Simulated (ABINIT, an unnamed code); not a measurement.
# Zr (Zirconium): vibrational entropy S against temperature, fitted and tested on a withheld row

System: Zr (Zirconium), 2 Zr in the cell, space group P6_3/mmc. Cell as run: a = 3.232, b = 3.232, c = 5.179 Å, angles 90.0, 90.0, 120.0°, 2 atoms.

Method: DFT PBE, scalar-relativistic, plane waves, PseudoDojo norm-conserving pseudopotentials (ABINIT 10.8.3). Settings shared by all rows: cutoff 29 Ha, 12×12×6 k-mesh, nonlocal form Legendre, Gaussian occupations, smearing width 0.01 Ha, 4×4×2 q-mesh, DOS mesh 16×16×9. The base run prints -0.46 GPa, mostly the error of a finite basis; the relaxation, with a smoothed and higher cutoff, had brought the cell to rest. These are harmonic frequencies at zero temperature: anharmonic shifts and linewidths and thermal expansion are left out. Electron-phonon sums were run after this but are left out, since no second program bore their λ out within 30 %; a λ that a log prints is not taken as a result. The cutoff lies under the value recommended for these files.

Harmonic thermodynamic functions per atom, summed over the density of states scaled to three modes an atom; melting is ignored.

Results; the value marked ? is withheld:

| temperature (K) | vibrational entropy S (J/mol-atom/K) |
| --- | --- |
| 0 | 0.00 |
| 50 | 5.08 |
| 100 | 15.58 |
| 200 | 30.55 |
| 300 | 40.19 |
| 400 | 47.20 |
| 500 | ? |
| 600 | 57.20 |
| 700 | 61.01 |
| 800 | 64.33 |
| 900 | 67.25 |
| 1000 | 69.87 |

**Question.** What vibrational entropy S should the row at temperature = 500 K hold? Fit a suitable law to the other rows.

**Law.** At high temperature the harmonic entropy is S = 3R [ln(T/θ₀) + 1] + b/T², with kθ₀ the geometric mean of ħω, so S − 3R ln T is a straight line in 1/T² (3R = 24.943 J/(mol K), T in K). Only rows from 300 K up are used. In symbols, S − 3R ln T = c0 + c1 (10⁴/T²), with vibrational entropy S in J/mol-atom/K.

**Fit.** Least squares on 7 rows: the means are 0.0371096 for 10⁴/T² and -102.336 for S − 3R ln T; the sums about the means are Sxx = 0.00829651 and Sxy = 0.0286576. So c1 = Sxy/Sxx = 3.4542 and c0 = -102.336 − c1 × 0.0371096 = -102.464.

| temperature (K) | 10⁴/T² | S − 3R ln T | computed | fit | computed − fit |
| --- | --- | --- | --- | --- | --- |
| 300 | 0.11111 | -102.0817 | 40.19 | 40.192 | -0.002 |
| 400 | 0.0625 | -102.2475 | 47.20 | 47.199 | 0.001 |
| 600 | 0.027778 | -102.3612 | 57.20 | 57.193 | 0.007 |
| 700 | 0.020408 | -102.3962 | 61.01 | 61.013 | -0.003 |
| 800 | 0.015625 | -102.4069 | 64.33 | 64.327 | 0.003 |
| 900 | 0.012346 | -102.4249 | 67.25 | 67.253 | -0.003 |
| 1000 | 0.01 | -102.4329 | 69.87 | 69.873 | -0.003 |

The intercept is 3R (1 − ln θ₀), so θ₀ = exp(1 − c0/3R) = 165 K, or 115 cm⁻¹.

**Prediction.** At temperature = 500 K, 10⁴/T² = 0.04, the fit gives S − 3R ln T = -102.3258, so the law predicts 52.688 J/mol-atom/K. The computed value is 52.69 J/mol-atom/K, within one unit of its last digit of the prediction. The row lies between fitted rows, so this is an interpolation.

Measured cost of this study's runs, whether or not they are used above (ABINIT, PBE, Zr, 2 atoms, k-mesh 12×12×6, cutoff 29 Ha), on shared hosts:

| run | q-mesh | hardware | wall time |
| --- | --- | --- | --- |
| single point | – | 16 MPI ranks of Arm Neoverse V2 | 7.5 s |
| phonons by linear response | 4×4×2 | 16 MPI ranks of Arm Neoverse V2 | 18 min |
| phonon density of states | 4×4×2 | 1 thread of Arm Neoverse V2 | 0.57 s |

Each time is that of one step. Some steps read the files of earlier runs, which need not all be listed here.

[Hosts, paths, dates, database ids (printed as entryN), source tags and the programs' standing remarks are cut or masked in the printed files.]
